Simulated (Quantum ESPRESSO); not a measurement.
# Calculated records

Some values are withheld and marked by numbers in brackets.

## CsCaH3 (Pm-3m): how dense a q mesh

Symmetry: Pm-3m, No. 221, cubic system. Conventional cell: a = 4.466 Å, b = 4.466 Å, c = 4.466 Å, α = 90.00°, β = 90.00°, γ = 90.00°. Nearest to Cs lie 12 H at 3.16 Å. Ca has 6 H at 2.23 Å nearest. H has 2 Ca at 2.23 Å and 8 H at 3.16 Å and 4 Cs at 3.16 Å nearest. Farther neighbours are not listed.

```xyz
5
Lattice="4.4657 0.0000 0.0000 0.0000 4.4657 0.0000 0.0000 0.0000 4.4657" Properties=species:S:1:pos:R:3 pbc="T T T"
Cs    0.0000    0.0000    0.0000
Ca    2.2328    2.2328    2.2328
H     2.2328    0.0000    2.2328
H     0.0000    2.2328    2.2328
H     2.2328    2.2328    0.0000
```

- method: DFT LDA, scalar-relativistic, plane waves, GBRV ultrasoft pseudopotentials
- program: Quantum ESPRESSO 7.5
- settings of one run: cutoff 40 Ry, 4×4×4 k-mesh, fixed occupations, response threshold 1.00e-18, field response on, 3×3×3 q-mesh
- notes: The two densest meshes still part, so the bands between solved points are not converged. Each mesh is exact only on its own points: even meshes hold the zone-boundary points at one half, odd ones interpolate them. These are harmonic frequencies at zero temperature: anharmonic shifts and linewidths and thermal expansion are left out. Spin-orbit coupling is left out, which can matter for the heavy elements here. The structure comes from a database and need not be the phase that is stable at ambient conditions.
- space group after relaxation: Pm-3m
- volume per atom: 17.8 Å³
- gap on the k-mesh: 2.67 eV
- highest optical zone-centre mode (no LO-TO term): 1115 cm⁻¹
- lowest optical zone-centre mode: 117.3 cm⁻¹
- highest mode moved by the LO-TO term: [1]
- mean high-frequency dielectric constant: 3.89
- largest Born charge in size (third of the trace): 1.93 e
- mean static dielectric constant: 9.95
- q mesh: 3×3×3
- lowest mode on the q mesh (acoustic ones at the zone centre apart): 51.5 cm⁻¹
- zero-point energy per atom: 90.1 meV
- heat capacity at 300 K: 16.4 J/(mol atoms K)
- vibrational entropy at 300 K: 21.2 J/(mol atoms K)
- imaginary modes on the q mesh: none

Fill in the bracketed values.

[1] highest mode moved by the LO-TO term (CsCaH3): 1199 cm⁻¹. Along the directions run, the highest mode that the macroscopic field moves lies at 1199 cm⁻¹.

Wall times in the study that this comes from, which may hold more runs than are used here (LDA, CsCaH3, 5 atoms, k-mesh 4×4×4, cutoff 40 Ry), on shared hosts:

| program | run | q-mesh | hardware | runs | wall time |
| --- | --- | --- | --- | --- | --- |
| Quantum ESPRESSO's pw.x | SCF | – | 4 MPI ranks of Arm Neoverse V2 | 2 | 3.3 to 3.8 s each |
| Quantum ESPRESSO's pw.x | cell relaxation | – | 4 MPI ranks of Arm Neoverse V2 | 1 | 21 s |
| Quantum ESPRESSO's ph.x | phonons by linear response | 1×1×1 to 3×3×3 | 4 MPI ranks of Arm Neoverse V2 | 3 | 2.1 to 13 min each |
| Quantum ESPRESSO's q2r.x | real-space force constants | 1×1×1 to 3×3×3 | 1 thread of Arm Neoverse V2 | 3 | 0.48 to 0.52 s each |
| Quantum ESPRESSO's matdyn.x | phonon dispersion | 1×1×1 to 3×3×3 | 1 thread of Arm Neoverse V2 | 3 | 0.49 to 0.61 s each |
| Quantum ESPRESSO's matdyn.x | phonon density of states | 1×1×1 to 3×3×3 | 1 thread of Arm Neoverse V2 | 3 | 12 to 15 s each |
| Quantum ESPRESSO's dynmat.x | zone-centre modes, IR and Raman | – | 1 thread of Arm Neoverse V2 | 2 | 0.47 to 0.48 s each |

Each time is that of one step. Some steps read the files of earlier runs, which need not all be listed here.

[Host names and launcher messages were left out of these logs when they were recorded.]

[Logs are printed without paths, hosts, clocks, repeated set-up lines and the standing remarks that a program may print on its own settings, such as how far it seeks lower states.]

[Hosts, paths, dates, database ids (printed as entryN), source tags and the programs' standing remarks are cut or masked in the printed files.]
